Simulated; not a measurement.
**Sc_Si (−2) in a 72-atom cell of SiO2 (P3_121)**

Aim: the structure, spin and electronic states of Sc_Si in SiO2 (P3_121) with charge −2. The model is a cell of 72 host atoms with 1 Si taken out and 1 Sc put in.

Method: plane-wave PAW DFT, r2SCAN; relaxation and single points of a defect supercell at fixed charge in a uniform background.

## 1. The structure

The cell holds 72 atoms: 23 Si, 48 O and 1 Sc. Its edges and angles: a = 9.842 Å, b = 9.842 Å, c = 10.833 Å, α = 90.0°, β = 90.0°, γ = 120.0°. It derives from SiO2 (space group P3_121). Nearest the centre at fractional (0.266, 0.266, 0.500): Sc10 at 0.00 Å, O9 at 1.61 Å, O14 at 1.61 Å, O16 at 1.62 Å, O4 at 1.62 Å, Si30 at 3.06 Å, Si38 at 3.06 Å, Si12 at 3.06 Å. The cell carries charge −2.

Screening for the image-charge correction: ε∞ = (2.49, 2.49, 2.52), ε0 = (4.64, 4.64, 4.86), computed on the host (DFPT, PBEsol, on the r2SCAN cell), and a cell off the functional's own equilibrium shifts the ionic part.

The cell's shortest repeat is 9.8 Å.

The run is spin-polarised, with the moment locked to 1 μB.

## 2. Relaxation, r2SCAN

Random displacements of about 0.05 Å break the site symmetry at the start, so that the relaxation can reach a distorted minimum if there is one. Forces are taken at one point at (¼, ¼, ¼). The cell holds 2 electrons more than the neutral one, with a uniform background that keeps it neutral on the whole. The electron count is odd, so at least one spin is unpaired; this run locks the moment at 1 μB.

qm2_M1.relax/input.yaml reads:

```yaml
crystal:
  lattice:
    - [9.84220413, 0.0, 0.0]
    - [-4.92110207, 8.52359881, 0.0]
    - [0.0, 0.0, 10.83306953]
  atoms:
    - { symbol: Si, position: [0.26551436, 0.26551436, 0.0] }
    - { symbol: Si, position: [0.0, 0.23448564, 0.33333333] }
    - { symbol: Si, position: [0.23448564, 0.0, 0.16666667] }
    - { symbol: O, position: [0.13451903, 0.2066065, 0.39229212] }
    - { symbol: O, position: [0.2933935, 0.42791253, 0.05895878] }
    - { symbol: O, position: [0.07208747, 0.36548097, 0.22562545] }
    - { symbol: O, position: [0.2066065, 0.13451903, 0.10770788] }
    - { symbol: O, position: [0.36548097, 0.07208747, 0.27437455] }
    - { symbol: O, position: [0.42791253, 0.2933935, 0.44104122] }
    - { symbol: Sc, position: [0.26551436, 0.26551436, 0.5], spin: 1.0 }
    - { symbol: Si, position: [0.0, 0.23448564, 0.83333333] }
    - { symbol: Si, position: [0.23448564, 0.0, 0.66666667] }
    - { symbol: O, position: [0.13451903, 0.2066065, 0.89229212] }
    - { symbol: O, position: [0.2933935, 0.42791253, 0.55895878] }
    - { symbol: O, position: [0.07208747, 0.36548097, 0.72562545] }
    - { symbol: O, position: [0.2066065, 0.13451903, 0.60770788] }
    - { symbol: O, position: [0.36548097, 0.07208747, 0.77437455] }
    - { symbol: O, position: [0.42791253, 0.2933935, 0.94104122] }
    - { symbol: Si, position: [0.26551436, 0.76551436, 0.0] }
    - { symbol: Si, position: [0.0, 0.73448564, 0.33333333] }
    - { symbol: Si, position: [0.23448564, 0.5, 0.16666667] }
    - { symbol: O, position: [0.13451903, 0.7066065, 0.39229212] }
    - { symbol: O, position: [0.2933935, 0.92791253, 0.05895878] }
    - { symbol: O, position: [0.07208747, 0.86548097, 0.22562545] }
    - { symbol: O, position: [0.2066065, 0.63451903, 0.10770788] }
    - { symbol: O, position: [0.36548097, 0.57208747, 0.27437455] }
    - { symbol: O, position: [0.42791253, 0.7933935, 0.44104122] }
    - { symbol: Si, position: [0.26551436, 0.76551436, 0.5] }
    - { symbol: Si, position: [0.0, 0.73448564, 0.83333333] }
    - { symbol: Si, position: [0.23448564, 0.5, 0.66666667] }
    - { symbol: O, position: [0.13451903, 0.7066065, 0.89229212] }
    - { symbol: O, position: [0.2933935, 0.92791253, 0.55895878] }
    - { symbol: O, position: [0.07208747, 0.86548097, 0.72562545] }
    - { symbol: O, position: [0.2066065, 0.63451903, 0.60770788] }
    - { symbol: O, position: [0.36548097, 0.57208747, 0.77437455] }
    - { symbol: O, position: [0.42791253, 0.7933935, 0.94104122] }
    - { symbol: Si, position: [0.76551436, 0.26551436, 0.0] }
    - { symbol: Si, position: [0.5, 0.23448564, 0.33333333] }
    - { symbol: Si, position: [0.73448564, 0.0, 0.16666667] }
    - { symbol: O, position: [0.63451903, 0.2066065, 0.39229212] }
    - { symbol: O, position: [0.7933935, 0.42791253, 0.05895878] }
    - { symbol: O, position: [0.57208747, 0.36548097, 0.22562545] }
    - { symbol: O, position: [0.7066065, 0.13451903, 0.10770788] }
    - { symbol: O, position: [0.86548097, 0.07208747, 0.27437455] }
    - { symbol: O, position: [0.92791253, 0.2933935, 0.44104122] }
    - { symbol: Si, position: [0.76551436, 0.26551436, 0.5] }
    - { symbol: Si, position: [0.5, 0.23448564, 0.83333333] }
    - { symbol: Si, position: [0.73448564, 0.0, 0.66666667] }
    - { symbol: O, position: [0.63451903, 0.2066065, 0.89229212] }
    - { symbol: O, position: [0.7933935, 0.42791253, 0.55895878] }
    - { symbol: O, position: [0.57208747, 0.36548097, 0.72562545] }
    - { symbol: O, position: [0.7066065, 0.13451903, 0.60770788] }
    - { symbol: O, position: [0.86548097, 0.07208747, 0.77437455] }
    - { symbol: O, position: [0.92791253, 0.2933935, 0.94104122] }
    - { symbol: Si, position: [0.76551436, 0.76551436, 0.0] }
    - { symbol: Si, position: [0.5, 0.73448564, 0.33333333] }
    - { symbol: Si, position: [0.73448564, 0.5, 0.16666667] }
    - { symbol: O, position: [0.63451903, 0.7066065, 0.39229212] }
    - { symbol: O, position: [0.7933935, 0.92791253, 0.05895878] }
    - { symbol: O, position: [0.57208747, 0.86548097, 0.22562545] }
    - { symbol: O, position: [0.7066065, 0.63451903, 0.10770788] }
    - { symbol: O, position: [0.86548097, 0.57208747, 0.27437455] }
    - { symbol: O, position: [0.92791253, 0.7933935, 0.44104122] }
    - { symbol: Si, position: [0.76551436, 0.76551436, 0.5] }
    - { symbol: Si, position: [0.5, 0.73448564, 0.83333333] }
    - { symbol: Si, position: [0.73448564, 0.5, 0.66666667] }
    - { symbol: O, position: [0.63451903, 0.7066065, 0.89229212] }
    - { symbol: O, position: [0.7933935, 0.92791253, 0.55895878] }
    - { symbol: O, position: [0.57208747, 0.86548097, 0.72562545] }
    - { symbol: O, position: [0.7066065, 0.63451903, 0.60770788] }
    - { symbol: O, position: [0.86548097, 0.57208747, 0.77437455] }
    - { symbol: O, position: [0.92791253, 0.7933935, 0.94104122] }
  host:
    repeats: [2, 2, 2]
    atoms:
      - { symbol: Si, position: [0.53102872, 0.53102872, 0.0] }
      - { symbol: Si, position: [0.0, 0.46897128, 0.66666667] }
      # ... 7 more atoms of the perfect host
total_charge: -2
basis:
  ecutwfc: 500
  xc_grid: 2
hamiltonian:
  xc: r2scan
  pseudopotentials: { kind: paw, paw: { folder: soft_1 } }
kpoints:
  mp_grid: { grid: [1, 1, 1], shift: [0.25, 0.25, 0.25] }
magnetization:
  spin_polarized: true
  initial_magnetization: 1
  spin_locking: { lock_magnetization: hard }
scf:
  occupations: { method: fixed }
  max_iter: 80
output:
  forces: true
  charged_corrections:
    epsilon: [2.49, 2.49, 2.52]
    static_epsilon: [4.64, 4.64, 4.86]
    defect_position: [0.265514, 0.265514, 0.5]
relax:
  f_tol: 0.02
  max_steps: 80
  random_displacement: { amplitude: 0.05, seed: 9163 }
checkpoint:
  write: "../qm2_M1.relax.run"
  compress: false
  write_wavefunctions: true
  write_every: 100000
```

The run is started by

```sh
dft run input.yaml --threads 4 --pin off --max-ram 7536MiB --backend cpu --events-out ev --progress --plain --runs-dir out
```

Numbers of over 12 decimals in the logs are rounded to 6 here.

Output:

```text
[... repeated set-up lines and file paths are left out, and long positions are rounded to six places ...]
Warning: This run holds its total moment fixed (magnetization.spin_locking.lock_magnetization: hard) and mixes its density by anderson or broyden (scf.mixing.algorithm, typed or taken by auto). [...]
Engine: dft, aarch64-unknown-linux-gnu
Pseudopotentials: kind: paw
Pseudopotential: Si, paw, valence charge 4, recommended cutoff 500 eV (meta_gga), soft_1/Si.paw
Pseudopotential: O, paw, valence charge 6, recommended cutoff 500 eV (meta_gga), soft_1/O.paw
Pseudopotential: Sc, paw, valence charge 11, recommended cutoff 500 eV (meta_gga), soft_1/Sc.paw
Functional definition: r2SCAN
  parameter k0 = 0.174
  parameter k1 = 0.065
  parameter a1 = 4.9479
  exchange = r2scan_x(k0 = k0, k1 = k1, a1 = a1)
  correlation = r2scan_c
Crystal: 72 atoms, lattice volume = 908.797 Å³
Basis set: ecut = 500 eV, 23025 PW (Γ), exchange–correlation on 144×144×160 points (8 copies of the dense FFT grid, shifted against one another)
Bands: 269, of which v1, the nominal top of the filled ones, is band 197 counted from 1 (196 counted from 0)
Symmetry: 1 space group operations
k-points: 1
Non-local potential: Si, projectors of the file, l = 0: 2, l = 1: 2, l = 2: 1
Non-local potential: O, projectors of the file, l = 0: 2, l = 1: 2, l = 2: 1
Non-local potential: Sc, projectors of the file, l = 0: 3, l = 1: 2, l = 2: 3, l = 3: 1
PAW form: soft (Blöchl's): semilocal exchange-correlation on the pseudo side does not see the compensation charge
PAW frozen core: Si, regenerated for the run's functional (the file was generated under x = pbe(κ = 0.804, μ = 0.219515), c = pbe(β = 0.066725))
PAW frozen core: O, regenerated for the run's functional (the file was generated under x = pbe(κ = 0.804, μ = 0.219515), c = pbe(β = 0.066725))
PAW frozen core: Sc, regenerated for the run's functional (the file was generated under x = pbe(κ = 0.804, μ = 0.219515), c = pbe(β = 0.066725))
PAW one-centre angular grid: Si, 302 points (default); XC on 160 Gauss nodes
PAW one-centre angular grid: O, 302 points (default); XC on 160 Gauss nodes
PAW one-centre angular grid: Sc, 590 points (default); XC on 224 Gauss nodes
Initial density: superposition of atomic densities (chi_scale 0.1, normalization cell, long waves kept (reshape's long-wave potential 0.34 eV rms))
Starting moments: Σ|m| = 1 μB on 1 of 72 sites
Initial wavefunctions: pseudopotential atomic-orbital guess
Functional: x = r2scan, c = r2scan; τ floored in thin density (d = 2e-4 eV/Å³)
SCF iter   1: F=—  HF=-44235.680640 eV  |F-HF|=—  |Δ(HF+E_count)|=         —  Δρ=6.42e-2 (↑6.42e-2 ↓6.39e-2)  dr2=1.78e2  dr2_τ=4.21e0  dr2_m=2.10e-1  M=1.000 μB ∫|m|=1.081 μB  β_m=1.20  ethr=3.10e-3  ⟨swp⟩=5.5  Hψ=1751  notcnv=0  defer=138
preconditioner: auto → Resta (q_TF=auto, 2.373 Å⁻¹)  ε∞=3.0  [insulator: Δε(μ)=0.047 eV  Ē_g=14.770 eV  n_scr=212 (ndim 8)  ℏωp=20.9 eV  f_vac=0.004  ε∞_Penn≈3.0]
spin=Collinear: Resta preconditioning applied to the charge; magnetization (m = ρ↑ − ρ↓) channel mixes plain (no charge-response kernel on spin).
SCF iter   2: F=—  HF=-44201.034908 eV  |F-HF|=—  |Δ(HF+E_count)|=    3.46e1  Δρ=3.37e-2 (↑3.25e-2 ↓3.37e-2)  dr2=4.58e1  dr2_τ=4.16e-1  dr2_m=3.11e-1  M=1.000 μB ∫|m|=1.119 μB  β_m=1.20  ethr=3.10e-3  ⟨swp⟩=3.5  Hψ=968  notcnv=0  defer=139  κ⁻¹=1.0e0(r=1)
SCF iter   3: F=—  HF=-44197.217227 eV  |F-HF|=—  |Δ(HF+E_count)|=    3.82e0  Δρ=1.69e-2 (↑1.65e-2 ↓1.69e-2)  dr2=5.49e0  dr2_τ=9.77e-2  dr2_m=7.09e-2  M=1.000 μB ∫|m|=1.135 μB  β_m=1.20  ethr=3.10e-3  ⟨swp⟩=3.0  Hψ=965  notcnv=0  defer=138  κ⁻¹=6.8e-2(r=2)
SCF iter   4: F=—  HF=-44198.110307 eV  |F-HF|=—  |Δ(HF+E_count)|=   8.93e-1  Δρ=1.10e-2 (↑1.10e-2 ↓1.09e-2)  dr2=2.05e0  dr2_τ=4.29e-2  dr2_m=5.65e-3  M=1.000 μB ∫|m|=1.065 μB  β_m=1.20  ethr=1.40e-3  ⟨swp⟩=2.0  Hψ=560  notcnv=0  defer=139  κ⁻¹=8.3e-3(r=3)
SCF iter   5: F=—  HF=-44198.411184 eV  |F-HF|=—  |Δ(HF+E_count)|=   3.01e-1  Δρ=2.83e-3 (↑2.72e-3 ↓2.83e-3)  dr2=1.66e-1  dr2_τ=4.19e-3  dr2_m=1.84e-3  M=1.000 μB ∫|m|=1.035 μB  β_m=1.20  ethr=5.22e-4  ⟨swp⟩=3.0  Hψ=803  notcnv=0  defer=141  κ⁻¹=2.2e-3(r=4)
SCF iter   6: F=—  HF=-44198.457353 eV  |F-HF|=—  |Δ(HF+E_count)|=   4.62e-2  Δρ=1.06e-3 (↑1.05e-3 ↓1.06e-3)  dr2=2.77e-2  dr2_τ=6.42e-4  dr2_m=1.34e-4  M=1.000 μB ∫|m|=1.035 μB  β_m=1.20  ethr=4.22e-5  ⟨swp⟩=3.5  Hψ=953  notcnv=0  defer=141  κ⁻¹=1.3e-4(r=5)
SCF iter   7: F=—  HF=-44198.468783 eV  |F-HF|=—  |Δ(HF+E_count)|=   1.14e-2  Δρ=5.77e-4 (↑5.77e-4 ↓5.63e-4)  dr2=7.38e-3  dr2_τ=1.67e-4  dr2_m=1.07e-4  M=1.000 μB ∫|m|=1.034 μB  β_m=1.20  ethr=7.05e-6  ⟨swp⟩=2.0  Hψ=749  notcnv=0  defer=141  κ⁻¹=4.1e-5(r=6)
SCF iter   8: F=—  HF=-44198.474320 eV  |F-HF|=—  |Δ(HF+E_count)|=   5.54e-3  Δρ=2.05e-4 (↑2.01e-4 ↓2.05e-4)  dr2=1.02e-3  dr2_τ=1.73e-5  dr2_m=4.48e-6  M=1.000 μB ∫|m|=1.033 μB  β_m=1.20  ethr=1.88e-6  ⟨swp⟩=2.0  Hψ=751  notcnv=0  defer=141  κ⁻¹=6.8e-6(r=7)
SCF iter   9: F=—  HF=-44198.474941 eV  |F-HF|=—  |Δ(HF+E_count)|=   6.20e-4  Δρ=8.97e-5 (↑8.57e-5 ↓8.97e-5)  dr2=1.96e-4  dr2_τ=3.49e-6  dr2_m=1.32e-6  M=1.000 μB ∫|m|=1.033 μB  β_m=1.20  ethr=2.59e-7  ⟨swp⟩=2.0  Hψ=745  notcnv=0  defer=141  κ⁻¹=1.2e-6(r=8)
[...]
relax step   8: F+E_penalty+E_count = -44209.22333629 eV  Δ(F+E_penalty+E_count) = -3.217e-4 eV  max|allowed force component| = 2.417e-2 eV/Å  Δτ_max = 0.0149 Å  (10 SCF iters, accepted)
[...]
relax step   9: F+E_penalty+E_count = -44209.22353037 eV  Δ(F+E_penalty+E_count) = -1.941e-4 eV  max|allowed force component| = 5.690e-3 eV/Å  Δτ_max = 0.0060 Å  (8 SCF iters, accepted)
NSCF: frozen V_eff on 1 k-points
the band table was solved once a step of the walk had ended and its energy, with any forces and stress, was formed, with the checks that follow a solve (2888 applications of the Hamiltonian). They found nothing against the state; [...]
iter 1 solved again at ethr=4.50e-12 eV; its pass at ethr=3.10e-3 eV (dr2=1.77e-8 eV) is discarded
SCF iter   1: F=—  HF=-44209.223530 eV  |F-HF|=—  |Δ(HF+E_count)|=         —  Δρ=9.54e-7 (↑9.54e-7 ↓9.48e-7)  dr2=1.77e-8  dr2_τ=4.01e-10  dr2_m=1.01e-10  M=1.000 μB ∫|m|=1.030 μB  β_m=1.20  ethr=4.50e-12  ⟨swp⟩=1.5  Hψ=1691  notcnv=0
SCF iter   2: F=-44209.223530 eV  HF=-44209.223530 eV  |F-HF|=8.56e-9  |Δ(HF+E_count)|=   3.71e-9  Δρ=6.91e-7 (↑6.91e-7 ↓6.90e-7)  dr2=1.06e-8  dr2_τ=2.11e-10  dr2_m=6.74e-12  M=1.000 μB ∫|m|=1.030 μB  ethr=4.50e-12  ⟨swp⟩=2.0  Hψ=939  notcnv=0
SCF 10 converged in 2 iterations: F = -44209.223530 eV  dr2 = 1.06e-8
NSCF: frozen V_eff on 1 k-points
the band table was solved once a step of the walk had ended and its energy, with any forces and stress, was formed, with the checks that follow a solve (1873 applications of the Hamiltonian). They found nothing against the state; [...]
SCF converged after 2 iterations
Stability not checked: this state was not tested for a lower state beside it, because the mixer in use, unlike msr1, does not test its closes by its own steps (another_mixer; see scf.mixing.algorithm and scf.lower_state_search)
Magnetization: 1.0000 μB (197.0000 up, 196.0000 down)
Absolute magnetization: 1.0293 μB (∫|ρ↑−ρ↓|, with the PAW one-centre terms)
Spin contamination: 0.0001 ħ² per cell (⟨S²⟩ above its minimum at these occupations)
Per-site moments (μB) at R_I (Å): [(0.00186446, 0.665943), (0.000840848, 0.650415), (0.00146765, 0.664876), [... 69 left out ...]
Free energy (F): -44209.223530 eV
Harris-Foulkes:  -44209.223530 eV  (|F-HF|=8.56e-9)
Internal energy: -44209.223530 eV  (E = F + TS)
E sigma→0 (E₀):  -44209.223530 eV
Fermi energy:    9.454319 (↑ 9.454319, ↓ 2.650894) eV
--- Per-component energies (eV) ---
  E_band       = -2069.332763
  E_kinetic    = 9591.560962
  E_local      = -24259.608814  (includes V_loc(G=0)·N_el)
  E_nonlocal   = 3113.336032
  E_hartree    = 8924.909094
  E_xc         = -4771.509130
  E_vxc        = -6316.053086  (∫ρ·V_xc dr)
  E_paw        = -20882.729005  (= ΣΔE_a)
  E_vpaw       = -2443.931914  (= ΣTr[D̂ρ^β])
  E_aug_tail   = 0.013557  (compensation charges beyond the density's cutoff)
  E_vtau       = 395.532316  (kinetic-family band-sum trace: ∫τ·v_τ [+ j·A + Jᵃ·Aᵃ] dr)
  E_ewald      = -15921.666600
  E_core_change = -3.529627  (= ΣΔE_core)
  E_smearing   = -0.000000  (= −TS)
  E_closure    = 0.000000  (closes the sum)
  E_deformation_potential = -24.052741  (in the stress; not in F)
  Σ components = -44209.223530   (vs F -44209.223530, Δ=0.00e0)
--- Forces (eV/Å), atoms counted from 1 ---
  atom   1  Si     0.00159045    -0.00159153     0.00032183
  atom   2  Si     0.00141570     0.00174361     0.00304775
  [... 1 atom left out ...]
  atom   4  O     -0.00128422    -0.00058133    -0.00301363
  [... 4 atoms left out ...]
  atom   9  O     -0.00161835    -0.00051715    -0.00009718
  atom  10  Sc     0.00530248     0.00365422     0.00516288
  [... 1 atom left out ...]
  atom  12  Si    -0.00131164    -0.00050444    -0.00017608
  [... 1 atom left out ...]
  atom  14  O      0.00130096    -0.00283001    -0.00338471
  [... 1 atom left out ...]
  atom  16  O     -0.00129849    -0.00005123    -0.00243121
  [... 13 atoms left out ...]
  atom  30  Si     0.00165354    -0.00006185    -0.00241709
  [... 1 atom left out ...]
  atom  32  O      0.00051921    -0.00006994    -0.00056627
  [... 5 atoms left out ...]
  atom  38  Si    -0.00568044    -0.00024522     0.00284271
  [... 34 atoms left out ...]
  max |Σ_I F_I| component: 6.55e-4 eV/Å
--- Charged-cell corrections in eV (Makov–Payne, q = -2.000 e, ε = [4.640, 4.640, 4.860]) ---
  F (periodic)     = -44209.223530  (uncorrected; the corrections below are reported, never added to it)
  E_corr1          = +1.791898  (monopole, q²α_M/2ε̄L, of the cell on which ε is isotropic)
  F Makov-Payne    = -44207.431632  (F + E_corr1; no measured alignment; for a localised charge, not one spread in a band: unchecked)
  no potential alignment in this run, which stands beside a crystal: run the host's input off dft write-host-input, and read the two finished runs by dft place-levels (neither reads a slab, a wire or a sheet, whose cell leaves a vacuum)
--- Band table (eV) ---
  k-point 0 ↑: bands = ["-45.0542", "-22.9915", "-22.9430", "-22.9372", [... 261 left out ...] "14.7887", "14.8252", "14.8917", "14.9331"]
  k-point 0 ↓: bands = ["-45.0475", "-22.9828", "-22.9342", "-22.9334", [... 261 left out ...] "14.8431", "14.8809", "14.9438", "14.9862"]
--- Relaxed structure (9 steps of the walk, 9 accepted, 0 SCFs on fresh bases) ---
  F+E_penalty+E_count = -44209.22353037 eV   max|allowed force component| = 5.690e-3 eV/Å
  atoms:
    - { symbol: Si, position: [0.271014, 0.271570, 0.000577] }
    - { symbol: Si, position: [0.000785, 0.226094, 0.324423] }
    [... 1 atom left out ...]
    - { symbol: O, position: [0.138131, 0.195820, 0.362182] }
    [... 4 atoms left out ...]
    - { symbol: O, position: [0.479754, 0.308863, 0.442810] }
    - { symbol: Sc, position: [0.282911, 0.284235, 0.500163] }
    [... 1 atom left out ...]
    - { symbol: Si, position: [0.226219, 0.002183, 0.676431] }
    [... 1 atom left out ...]
    - { symbol: O, position: [0.309035, 0.481379, 0.558435] }
    [... 1 atom left out ...]
    - { symbol: O, position: [0.196677, 0.140028, 0.638847] }
    [... 13 atoms left out ...]
    - { symbol: Si, position: [0.232348, 0.520807, 0.670598] }
    [... 1 atom left out ...]
    - { symbol: O, position: [0.286569, 0.943011, 0.557984] }
    [... 5 atoms left out ...]
    - { symbol: Si, position: [0.519956, 0.232740, 0.330701] }
    [... 34 atoms left out ...]
```

Elapsed: 8.9 min, on 4 threads of Arm Neoverse V1, shared host; peak memory 3.6 GiB; 35 min of CPU time.

Step by step:

| step | energy less that of the first step (eV) | largest force component (eV/Å) |
| --- | --- | --- |
| 1 | 0.0000 | 15.8622 |
| 2 | -7.5792 | 5.7658 |
| 3 | -10.1443 | 1.0613 |
| 4 | -10.6739 | 0.2745 |
| 5 | -10.7138 | 0.2381 |
| 6 | -10.7415 | 0.1452 |
| 7 | -10.7479 | 0.0222 |
| 8 | -10.7483 | 0.0242 |
| 9 | -10.7485 | 0.0057 |

The atoms that moved most (Å, from the sites as typed, ahead of the random displacement, the mean shift of all atoms taken out):

| atom | dx | dy | dz | length |
| --- | --- | --- | --- | --- |
| O14 | -0.103 | 0.456 | -0.012 | 0.468 |
| O9 | 0.441 | 0.133 | 0.013 | 0.460 |
| O4 | 0.095 | -0.091 | -0.332 | 0.357 |
| O16 | -0.118 | 0.048 | 0.331 | 0.355 |
| O34 | -0.200 | 0.199 | 0.172 | 0.331 |
| O40 | 0.270 | -0.075 | -0.167 | 0.326 |
| O35 | -0.183 | 0.085 | 0.142 | 0.246 |
| O42 | 0.166 | -0.116 | -0.138 | 0.245 |

The largest force component ends at 0.0057 eV/Å, within the tolerance of 0.02 eV/Å. The energy fell by 10.75 eV, counted from the randomly displaced start.

Neighbours of Sc10 at the end:

| atom | distance (Å) |
| --- | --- |
| O9 | 1.931 |
| O14 | 1.931 |
| O4 | 1.945 |
| O16 | 1.946 |
| Si2 | 3.174 |
| Si12 | 3.180 |
| Si30 | 3.199 |
| Si38 | 3.202 |

(Part 1 of 2 ends here.)

[Logs are printed without paths, hosts, clocks, repeated set-up lines and the standing remarks that a program may print on its own settings, such as how far it seeks lower states.]

[Hosts, paths, dates, database ids (printed as entryN), source tags and the programs' standing remarks are cut or masked in the printed files.]

[A defect's name tells the site on which it was built; relaxed atoms can leave that site.]

[For some hosts the program warned that the k-mesh of the response run may be too coarse for force constants and the static dielectric constant; such warnings are not shown here.]
